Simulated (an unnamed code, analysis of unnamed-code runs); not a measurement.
**B (R-3m), H_i hop between interstitial places: barriers by charge state**

Aim: compare the barrier of one jump in B (R-3m) across charge states. The case: H_i hop between interstitial places, in a cell of 96 host atoms with 1 H put in.

Main program and level: analysis of the unnamed code runs 0.2.0; migration barriers of one hop by charge state from climbing-image bands, PBEsol; no image-charge correction, which largely cancels along a path; PAW set soft_1.

## 1. Starting point

The cell holds 97 atoms: 96 B and 1 H. Cell: a = 10.057 Å, b = 10.057 Å, c = 10.057 Å, α = 58.0°, β = 58.0°, γ = 58.0°. It derives from B (space group R-3m). Nearest the centre at fractional (0.208, 0.279, 0.279): H97 at 0.70 Å, B10 at 1.81 Å, B12 at 2.16 Å, B11 at 2.16 Å, B7 at 2.16 Å, B8 at 2.16 Å, B26 at 2.18 Å, B13 at 2.18 Å.

The cell's shortest repeat is 9.8 Å.

## 2. The bands

Climbing-image bands with the unnamed code at one point at (¼, ¼, ¼), on 4 threads of Arm Neoverse V2, shared host:

```tsv
charge	moment (μB)	images	iterations	energies along the band (eV)	time
+1	0	5	8	0.00, 0.02, 0.04, 0.24, 0.04, 0.02, 0.00	6 min
0	1	5	5	0.00, 0.03, 0.18, 0.26, 0.18, 0.03, 0.00	11 min
```

## 3. Barriers and rates

Arrhenius rates with an assumed prefactor of 1e13 per second. The hop rate by temperature:

```tsv
temperature (K)	charge +1 (1/s)	charge +0, moment 1 (1/s)
200	9.9e6	3.6e6
300	9.9e8	5.0e8
400	9.9e9	6.0e9
600	1.0e11	7.1e10
800	3.2e11	2.4e11
1000	6.3e11	5.1e11
```

## 4. Results

| Property | Result |
| --- | --- |
| barrier at charge plus 1 | 0.24 eV |
| barrier at charge 0, 1 μB | 0.26 eV |

The barriers lie within 0.03 eV of each other, so the charge hardly changes this hop. No image-charge correction is applied. The order of the top as a saddle was not checked for all atoms, so a bent path could be lower. Limits: one k-point off the zone centre stands for the whole zone.

[Logs are printed without paths, hosts, clocks, repeated set-up lines and the standing remarks that a program may print on its own settings, such as how far it seeks lower states.]

[Hosts, paths, dates, database ids (printed as entryN), source tags and the programs' standing remarks are cut or masked in the printed files.]
